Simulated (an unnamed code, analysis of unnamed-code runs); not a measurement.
# Migration in CsBr (Pm-3m): V_Br hop (4.4 Å), charge +1, part 2 of 3

Wanted: path and barrier of a jump of Br in CsBr (Pm-3m) at charge +1. The case: V_Br hop (4.4 Å), in a cell of 32 host atoms with 1 Br taken out.

unnamed code; plane-wave PAW DFT, PBE; nudged elastic band between two relaxed defect structures at fixed charge in a uniform background.

So far: The starting structure; Relaxation of the start point, charge +1; Relaxation of the end point, charge +1.

## 4. Nudged elastic band, charge +1

5 movable images are laid between the ends on a pair-potential path, which keeps atoms from colliding in the first guess. Each image feels the true force across the path and a spring force along it. The highest image is set to climb to the top of the path.

This step: plane-wave PAW DFT, PBE; nudged elastic band between two relaxed defect structures at fixed charge in a uniform background.

qp1.neb/input.yaml reads:

```yaml
crystal:
  lattice:
    - [0.0, 8.77293636, 8.77293636]
    - [8.77293636, 0.0, 8.77293636]
    - [8.77293636, 8.77293636, 0.0]
  atoms:
    - { symbol: Cs, position: [-0.00027616, -0.0002624, -0.00116495] }
    - { symbol: Cs, position: [0.244698, 0.24508111, 0.24450055] }
    - { symbol: Br, position: [0.12501909, 0.12535119, 0.12461421] }
    - { symbol: Cs, position: [-0.00035526, -0.00043198, 0.50122162] }
    - { symbol: Cs, position: [0.24495432, 0.24509336, 0.76512115] }
    - { symbol: Br, position: [0.13717105, 0.13753931, 0.61238501] }
    - { symbol: Br, position: [0.37512035, 0.37524646, 0.87471734] }
    - { symbol: Cs, position: [-0.00028185, 0.50207927, -0.00088934] }
    - { symbol: Cs, position: [0.24469582, 0.76587553, 0.24444942] }
    - { symbol: Br, position: [0.13752042, 0.61270823, 0.13708156] }
    - { symbol: Br, position: [0.37512042, 0.87510444, 0.37478678] }
    - { symbol: Cs, position: [-0.01577628, 0.50556225, 0.50499904] }
    - { symbol: Cs, position: [0.24861336, 0.75087054, 0.75020062] }
    - { symbol: Br, position: [0.13761134, 0.61273571, 0.61201865] }
    - { symbol: Br, position: [0.37479828, 0.87523674, 0.87491875] }
    - { symbol: Cs, position: [0.50176307, -0.00060737, -0.00057886] }
    - { symbol: Cs, position: [0.76578589, 0.24517994, 0.24428263] }
    - { symbol: Br, position: [0.61230795, 0.1378081, 0.13740003] }
    - { symbol: Br, position: [0.87487227, 0.3754567, 0.374793] }
    - { symbol: Cs, position: [0.50499101, -0.01516177, 0.5050113] }
    - { symbol: Cs, position: [0.75041843, 0.24868646, 0.75017199] }
    - { symbol: Br, position: [0.61262404, 0.13759517, 0.61219647] }
    - { symbol: Br, position: [0.87518431, 0.37517529, 0.8745997] }
    - { symbol: Cs, position: [0.50525019, 0.50521812, -0.01558852] }
    - { symbol: Cs, position: [0.75050055, 0.75114976, 0.24813914] }
    - { symbol: Br, position: [0.61268201, 0.61325463, 0.13682416] }
    - { symbol: Br, position: [0.87496465, 0.875461, 0.37466302] }
    - { symbol: Cs, position: [0.50536748, 0.50543278, 0.50483508] }
    - { symbol: Cs, position: [0.75041796, 0.75083194, 0.75049301] }
    - { symbol: Br, position: [0.62486522, 0.62542378, 0.62494749] }
    - { symbol: Br, position: [0.87511047, 0.87519556, 0.87474441] }
total_charge: 1
basis:
  ecutwfc: 420
  xc_grid: 2
hamiltonian:
  xc: pbe
kpoints:
  mp_grid: { grid: [1, 1, 1] }
scf:
  occupations: { method: fixed }
  max_iter: 80
output:
  forces: true
neb:
  images: 5
  f_tol: 0.05
  climbing: true
  initial_path: idpp
  max_iterations: 45
  order_check: false
  final_atoms:
    - { symbol: Cs, position: [0.01510959, -0.00495538, -0.00558172] }
    - { symbol: Cs, position: [0.2329938, 0.25583058, 0.255251] }
[... 3 atom lines left out ...]
    - { symbol: Br, position: [0.12393481, 0.12530685, 0.62485158] }
    - { symbol: Br, position: [0.38689226, 0.3626957, 0.88772001] }
[... 2 atom lines left out ...]
    - { symbol: Br, position: [0.1242256, 0.62533589, 0.12480244] }
    - { symbol: Br, position: [0.3867711, 0.88793452, 0.36238763] }
[... 5 atom lines left out ...]
    - { symbol: Cs, position: [0.75464307, 0.25590466, 0.25489915] }
    - { symbol: Br, position: [0.38652128, 0.36295408, 0.36252381] }
[... 1 atom line left out ...]
    - { symbol: Cs, position: [0.49369265, -0.00481557, 0.51587813] }
[... 1 atom line left out ...]
    - { symbol: Br, position: [0.62410796, 0.12532858, 0.62480677] }
[... 1 atom line left out ...]
    - { symbol: Cs, position: [0.49387168, 0.51614328, -0.00521945] }
[... 1 atom line left out ...]
    - { symbol: Br, position: [0.62410407, 0.62558984, 0.12478953] }
    - { symbol: Br, position: [0.86150269, 0.88827704, 0.36217323] }
[... 3 atom lines left out ...]
    - { symbol: Br, position: [0.86155412, 0.88776519, 0.88760179] }
```

Launch:

```sh
> dft run input.yaml --threads 4 --pin off --max-ram 7536MiB --backend cpu --events-out ev --progress --plain --runs-dir out
```

Numbers of over 12 decimals in the logs are rounded to 6 here.

The log of the run:

```text
[...]
Warning: neb: disabling space-group detection — the band's intermediate images generally break the endpoint symmetry, so no spatial operation reduces the k-mesh or symmetrises the density, except that a semilocal band can use its path's symmetry ahead of [...]
[...]
parallel-image band execution: 4 concurrent image workers
NEB image 0
Crystal: 31 atoms, lattice volume = 1350.408 Å³
Basis set: ecut = 420 eV, 26469 PW (Γ), exchange–correlation on 180×180×180 points (8 copies of the dense FFT grid, shifted against one another)
Bands: 155, of which v1, the nominal top of the filled ones, is band 124 counted from 1 (123 counted from 0)
Symmetry: 1 space group operations
k-points: 1
[...]
SCF iter   1: F=—  HF=-132538.828760 eV  |F-HF|=—  |Δ(HF+E_count)|=         —  Δρ=1.69e-3  dr2=8.27e-2  ethr=1.77e-3  ⟨swp⟩=6.0  Hψ=554  notcnv=0  defer=27
[...]
SCF iter   7: F=-132538.800156 eV  HF=-132538.800156 eV  |F-HF|=3.87e-9  |Δ(HF+E_count)|=   1.39e-7  Δρ=1.22e-6  dr2=3.57e-8  ethr=4.03e-11  ⟨swp⟩=5.0  Hψ=624  notcnv=0
SCF 1 converged in 7 iterations: F = -132538.800156 eV  dr2 = 3.57e-8
[...]
NSCF: frozen V_eff on 1 k-points
NEB image 6
SCF iter   1: F=—  HF=-132538.828464 eV  |F-HF|=—  |Δ(HF+E_count)|=         —  Δρ=1.69e-3  dr2=8.27e-2  ethr=1.77e-3  ⟨swp⟩=6.0  Hψ=554  notcnv=0  defer=27
[...]
SCF iter   7: F=-132538.800135 eV  HF=-132538.800136 eV  |F-HF|=5.41e-9  |Δ(HF+E_count)|=   1.17e-7  Δρ=1.31e-6  dr2=4.25e-8  ethr=4.03e-11  ⟨swp⟩=5.0  Hψ=632  notcnv=0
SCF 2 converged in 7 iterations: F = -132538.800135 eV  dr2 = 4.25e-8
[...]
NEB end point (image 0): max|allowed force component| = 7.400e-3 eV/Å (the criterion of neb.relax_end_points is 1.000e-2)
NEB end point (image 6): max|allowed force component| = 5.110e-3 eV/Å (the criterion of neb.relax_end_points is 1.000e-2)
NEB image 1
SCF iter   1: F=—  HF=-132538.720287 eV  |F-HF|=—  |Δ(HF+E_count)|=         —  Δρ=1.75e-3  dr2=8.71e-2  ethr=1.77e-3  ⟨swp⟩=8.0  Hψ=460  notcnv=0  defer=29
[...]
SCF iter   7: F=-132538.678549 eV  HF=-132538.678549 eV  |F-HF|=2.36e-8  |Δ(HF+E_count)|=   4.11e-8  Δρ=1.44e-6  dr2=5.36e-8  ethr=4.03e-11  ⟨swp⟩=3.0  Hψ=647  notcnv=0
SCF 3 converged in 7 iterations: F = -132538.678549 eV  dr2 = 5.36e-8
NEB image 2
SCF iter   1: F=—  HF=-132538.459339 eV  |F-HF|=—  |Δ(HF+E_count)|=         —  Δρ=1.70e-3  dr2=8.46e-2  ethr=1.77e-3  ⟨swp⟩=8.0  Hψ=510  notcnv=0  defer=29
[...]
SCF iter   7: F=-132538.409587 eV  HF=-132538.409587 eV  |F-HF|=3.34e-8  |Δ(HF+E_count)|=   5.82e-7  Δρ=1.38e-6  dr2=5.54e-8  ethr=4.03e-11  ⟨swp⟩=5.0  Hψ=637  notcnv=0
SCF 4 converged in 7 iterations: F = -132538.409587 eV  dr2 = 5.54e-8
NEB image 3
SCF iter   1: F=—  HF=-132538.293592 eV  |F-HF|=—  |Δ(HF+E_count)|=         —  Δρ=1.74e-3  dr2=8.47e-2  ethr=1.77e-3  ⟨swp⟩=7.0  Hψ=511  notcnv=0  defer=28
[...]
SCF iter   7: F=-132538.256858 eV  HF=-132538.256858 eV  |F-HF|=2.63e-8  |Δ(HF+E_count)|=   3.97e-7  Δρ=1.07e-6  dr2=3.28e-8  ethr=4.03e-11  ⟨swp⟩=5.0  Hψ=563  notcnv=0
SCF 5 converged in 7 iterations: F = -132538.256858 eV  dr2 = 3.28e-8
NEB image 4
SCF iter   1: F=—  HF=-132538.447102 eV  |F-HF|=—  |Δ(HF+E_count)|=         —  Δρ=1.75e-3  dr2=8.73e-2  ethr=1.77e-3  ⟨swp⟩=12.0  Hψ=515  notcnv=0  defer=29
[...]
SCF iter   7: F=-132538.411769 eV  HF=-132538.411769 eV  |F-HF|=2.65e-8  |Δ(HF+E_count)|=   2.82e-7  Δρ=1.16e-6  dr2=4.09e-8  ethr=4.03e-11  ⟨swp⟩=5.0  Hψ=637  notcnv=0
SCF 6 converged in 7 iterations: F = -132538.411769 eV  dr2 = 4.09e-8
NEB image 5
SCF iter   1: F=—  HF=-132538.721864 eV  |F-HF|=—  |Δ(HF+E_count)|=         —  Δρ=1.75e-3  dr2=8.69e-2  ethr=1.77e-3  ⟨swp⟩=8.0  Hψ=460  notcnv=0  defer=29
[...]
SCF iter   7: F=-132538.680170 eV  HF=-132538.680170 eV  |F-HF|=2.31e-8  |Δ(HF+E_count)|=   3.60e-8  Δρ=1.43e-6  dr2=5.28e-8  ethr=4.03e-11  ⟨swp⟩=3.0  Hψ=647  notcnv=0
SCF 7 converged in 7 iterations: F = -132538.680170 eV  dr2 = 5.28e-8
NEB iter   1: max|band force component| = 8.337e-1 eV/Å  barrier→ = 0.5433 eV  barrier← = 0.5433 eV  Δτ_max = 0.1518 Å  (49 SCF iters)
NEB image 1
[...]
SCF iter   6: F=-132538.708818 eV  HF=-132538.708818 eV  |F-HF|=4.25e-9  |Δ(HF+E_count)|=   3.31e-7  Δρ=8.45e-7  dr2=1.73e-8  ethr=4.03e-11  ⟨swp⟩=5.0  Hψ=536  notcnv=0
SCF 8 converged in 6 iterations: F = -132538.708818 eV  dr2 = 1.73e-8
NEB image 2
[...]
SCF iter   7: F=-132538.566103 eV  HF=-132538.566103 eV  |F-HF|=3.46e-9  |Δ(HF+E_count)|=   1.09e-7  Δρ=4.96e-7  dr2=9.15e-9  ethr=4.03e-11  ⟨swp⟩=4.0  Hψ=463  notcnv=0
SCF 9 converged in 7 iterations: F = -132538.566103 eV  dr2 = 9.15e-9
NEB image 3
[...]
SCF iter   7: F=-132538.499804 eV  HF=-132538.499804 eV  |F-HF|=7.10e-9  |Δ(HF+E_count)|=   1.18e-7  Δρ=6.14e-7  dr2=1.14e-8  ethr=4.03e-11  ⟨swp⟩=4.0  Hψ=519  notcnv=0
SCF 10 converged in 7 iterations: F = -132538.499804 eV  dr2 = 1.14e-8
NEB image 4
[...]
SCF iter   7: F=-132538.566818 eV  HF=-132538.566818 eV  |F-HF|=2.39e-9  |Δ(HF+E_count)|=   9.93e-8  Δρ=5.59e-7  dr2=1.13e-8  ethr=4.03e-11  ⟨swp⟩=5.0  Hψ=519  notcnv=0
SCF 11 converged in 7 iterations: F = -132538.566818 eV  dr2 = 1.13e-8
NEB image 5
[...]
SCF iter   6: F=-132538.709740 eV  HF=-132538.709740 eV  |F-HF|=3.73e-9  |Δ(HF+E_count)|=   3.38e-7  Δρ=8.79e-7  dr2=1.89e-8  ethr=4.03e-11  ⟨swp⟩=5.0  Hψ=546  notcnv=0
SCF 12 converged in 6 iterations: F = -132538.709740 eV  dr2 = 1.89e-8
NEB iter   2: max|band force component| = 1.018e-1 eV/Å  barrier→ = 0.3004 eV  barrier← = 0.3003 eV  CI = image 3  Δτ_max = 0.0384 Å  (33 SCF iters)
NEB image 1
[...]
SCF iter   5: F=-132538.716277 eV  HF=-132538.716277 eV  |F-HF|=1.04e-7  |Δ(HF+E_count)|=   2.77e-7  Δρ=2.30e-6  dr2=9.90e-8  ethr=4.03e-11  ⟨swp⟩=4.0  Hψ=648  notcnv=0
SCF 13 converged in 5 iterations: F = -132538.716277 eV  dr2 = 9.90e-8
NEB image 2
[...]
SCF iter   6: F=-132538.575644 eV  HF=-132538.575644 eV  |F-HF|=4.28e-9  |Δ(HF+E_count)|=   1.16e-7  Δρ=6.27e-7  dr2=9.27e-9  ethr=4.03e-11  ⟨swp⟩=4.0  Hψ=516  notcnv=0
SCF 14 converged in 6 iterations: F = -132538.575644 eV  dr2 = 9.27e-9
NEB image 3
[...]
SCF iter   6: F=-132538.510778 eV  HF=-132538.510778 eV  |F-HF|=5.70e-9  |Δ(HF+E_count)|=   1.35e-7  Δρ=7.06e-7  dr2=1.20e-8  ethr=4.03e-11  ⟨swp⟩=5.0  Hψ=528  notcnv=0
SCF 15 converged in 6 iterations: F = -132538.510778 eV  dr2 = 1.20e-8
NEB image 4
[...]
SCF iter   6: F=-132538.576040 eV  HF=-132538.576040 eV  |F-HF|=4.05e-9  |Δ(HF+E_count)|=   1.17e-7  Δρ=6.39e-7  dr2=9.70e-9  ethr=4.03e-11  ⟨swp⟩=4.0  Hψ=526  notcnv=0
SCF 16 converged in 6 iterations: F = -132538.576040 eV  dr2 = 9.70e-9
NEB image 5
[...]
SCF iter   6: F=-132538.717038 eV  HF=-132538.717038 eV  |F-HF|=4.37e-9  |Δ(HF+E_count)|=   1.34e-7  Δρ=5.70e-7  dr2=7.07e-9  ethr=4.03e-11  ⟨swp⟩=4.0  Hψ=519  notcnv=0
SCF 17 converged in 6 iterations: F = -132538.717038 eV  dr2 = 7.07e-9
NEB iter   3: max|band force component| = 3.321e-2 eV/Å  barrier→ = 0.2894 eV  barrier← = 0.2894 eV  CI = image 3  Δτ_max = 0.0284 Å  (29 SCF iters)
NEB image 3
[...]
SCF iter   6: F=-132538.514836 eV  HF=-132538.514836 eV  |F-HF|=8.79e-9  |Δ(HF+E_count)|=   1.35e-7  Δρ=7.66e-7  dr2=1.18e-8  ethr=4.03e-11  ⟨swp⟩=5.0  Hψ=522  notcnv=0
SCF 18 converged in 6 iterations: F = -132538.514836 eV  dr2 = 1.18e-8
NEB image 1
[...]
NEB image 2
[...]
NEB image 4
[...]
NEB image 5
[...]
NEB image 3
[...]
the search or the solves at the SCF's close seem to have found levels that the self-consistency loop had missed (the run counts 1). By its estimate they hold under 1e-12 electrons; where the run keeps them, the occupations were computed again with them
NEB iter   4: max|band force component| = 3.489e-2 eV/Å  barrier→ = 0.2853 eV  barrier← = 0.2853 eV  CI = image 3  Δτ_max = 0.0000 Å  (6 SCF iters)
SCF converged after 6 iterations
Free energy (F): -132538.514836 eV
[...]
Internal energy: -132538.514836 eV  (E = F + TS)
E sigma→0 (E₀):  -132538.514836 eV
Fermi energy:    2.482708 eV
[...]
--- Forces (eV/Å), atoms counted from 1 ---
  atom   1  Cs    -0.00593447     0.00133247     0.00133072
  atom   2  Cs    -0.00007651    -0.00162978    -0.00276723
  [... 3 atoms left out ...]
  atom   6  Br    -0.00151758    -0.00061146    -0.00520128
  [... 3 atoms left out ...]
  atom  10  Br    -0.00097753    -0.00632722    -0.00034652
  [... 6 atoms left out ...]
  atom  17  Cs     0.00022963    -0.00642983    -0.00780124
  atom  18  Br    -0.00004209     0.00978134     0.00617347
  [... 1 atom left out ...]
  atom  20  Cs    -0.00007615    -0.00069152     0.00513200
  [... 1 atom left out ...]
  atom  22  Br    -0.00363828     0.00348060     0.00039491
  [... 1 atom left out ...]
  atom  24  Cs     0.00011423     0.00305552     0.00123755
  [... 1 atom left out ...]
  atom  26  Br    -0.00287045     0.00066001     0.00364632
  atom  27  Br     0.00385351     0.00336330    -0.00000097
  [... 4 atoms left out ...]
  max |Σ_I F_I| component: 1.12e-5 eV/Å
--- Band table (eV) ---
[...]
this run last wrote the band of iteration 4 to <dir>; this run last wrote the band within `neb.f_tol` of iteration 3 to <dir>
--- NEB band (7 images, 4 band iterations, 117 SCF iterations) ---
  forward barrier  = 0.285320 eV
  backward barrier = 0.285300 eV
  climbing image's point = of an order that was not read
  energies are F+E_penalty+E_count in eV, relative to image 0
  image     s (Å)  Δ vs image 0  max|band force component| (eV/Å)
      0    0.0000      0.000000                                 —
      1    0.6738      0.083879                          2.548e-2
      2    1.3475      0.224511                          3.489e-2
  *   3    2.0275      0.285320                          9.782e-3
      4    2.7099      0.224116                          3.486e-2
      5    3.3849      0.083118                          2.521e-2
      6    4.0601      0.000020                                 —
  climbing-image geometry (image 3):
  cell:  # Å, volume = 1350.4078 Å³
    - [0.0, 8.77293636, 8.77293636]
    - [8.77293636, 0.0, 8.77293636]
    - [8.77293636, 8.77293636, 0.0]
  atoms:
    - { symbol: Cs, position: [0.008020, -0.002161, -0.002788] }
    - { symbol: Cs, position: [0.227370, 0.250437, 0.249779] }
    - { symbol: Br, position: [0.128185, 0.121869, 0.121223] }
    - { symbol: Cs, position: [-0.000411, -0.002330, 0.502388] }
    - { symbol: Cs, position: [0.246969, 0.247056, 0.758460] }
    - { symbol: Br, position: [0.126666, 0.130450, 0.622709] }
    - { symbol: Br, position: [0.379800, 0.370163, 0.876947] }
    - { symbol: Cs, position: [-0.000310, 0.503153, -0.002920] }
    - { symbol: Cs, position: [0.246833, 0.759121, 0.246484] }
    - { symbol: Br, position: [0.126737, 0.623190, 0.129987] }
    - { symbol: Br, position: [0.379720, 0.877431, 0.369685] }
    - { symbol: Cs, position: [-0.009436, 0.503172, 0.502741] }
    - { symbol: Cs, position: [0.246791, 0.750376, 0.749749] }
    - { symbol: Br, position: [0.133061, 0.616967, 0.616450] }
    - { symbol: Br, position: [0.370808, 0.878895, 0.878375] }
    - { symbol: Cs, position: [0.496273, -0.002519, -0.002942] }
    - { symbol: Cs, position: [0.772113, 0.250515, 0.249618] }
    - { symbol: Br, position: [0.499459, 0.250394, 0.249780] }
    - { symbol: Br, position: [0.871046, 0.379002, 0.378295] }
    - { symbol: Cs, position: [0.499255, -0.021987, 0.522188] }
    - { symbol: Cs, position: [0.752336, 0.253624, 0.741004] }
    - { symbol: Br, position: [0.619539, 0.130344, 0.622826] }
    - { symbol: Br, position: [0.872560, 0.370350, 0.876753] }
    - { symbol: Cs, position: [0.499276, 0.522651, -0.022517] }
    - { symbol: Cs, position: [0.752285, 0.741780, 0.253134] }
    - { symbol: Br, position: [0.619529, 0.623422, 0.129732] }
    - { symbol: Br, position: [0.872593, 0.877349, 0.369768] }
    - { symbol: Cs, position: [0.502957, 0.502909, 0.502303] }
    - { symbol: Cs, position: [0.752148, 0.750399, 0.749868] }
    - { symbol: Br, position: [0.627904, 0.621829, 0.621285] }
    - { symbol: Br, position: [0.866333, 0.883655, 0.883194] }
```

Run time: 2 min. Hardware: 4 threads of Arm Neoverse V1, shared host; peak memory 3.9 GiB.

Reading the cycles: dr2 is the Hartree energy of the density residual (eV), the measure of convergence; HF is the Harris–Foulkes estimate of the energy, which meets the free energy F at convergence.

The path, image by image:

```
image  path (Å)  energy (eV)    Br18: x, y, z (Å)
    0     0.000       0.0000  2.414, 6.577, 6.581
    1     0.674       0.0839  3.057, 6.599, 6.594
    2     1.348       0.2245  3.715, 6.597, 6.592
    3     2.028       0.2853  4.388, 6.573, 6.578
    4     2.710       0.2241  5.063, 6.595, 6.591
    5     3.385       0.0831  5.723, 6.595, 6.590
    6     4.060       0.0000  6.365, 6.571, 6.575
```

This step gave:

```yaml
free_energy: -132538.5148 eV
barrier_forward: 0.2853 eV
barrier_backward: 0.2853 eV
end_less_start: 2.02e-5 eV
hop_length: 3.950 Å
```

Track of the atom that was set to move:

```
image  x (Å)  y (Å)  z (Å)  nearest neighbour  distance (Å)
    0  2.414  6.577  6.581                 Cs         3.736
    1  3.057  6.599  6.594                 Cs         3.514
    2  3.715  6.597  6.592                 Cs         3.397
    3  4.388  6.573  6.578                 Cs         3.375
    4  5.063  6.595  6.591                 Cs         3.398
    5  5.723  6.595   6.59                 Cs         3.515
    6  6.365  6.571  6.575                 Cs          3.74
```

The band met its tolerance of 0.05 eV/Å after 4 iterations, with image 3 on top (the start counts as 0). Br18, which moves farthest between the ends, has 8 Cs at 3.74 to 3.93 Å nearest at the start and 4 Cs at 3.38 Å at the top.

(Part 2 of 3 ends here.)

[Logs are printed without paths, hosts, clocks, repeated set-up lines and the standing remarks that a program may print on its own settings, such as how far it seeks lower states.]

[Hosts, paths, dates, database ids (printed as entryN), source tags and the programs' standing remarks are cut or masked in the printed files.]
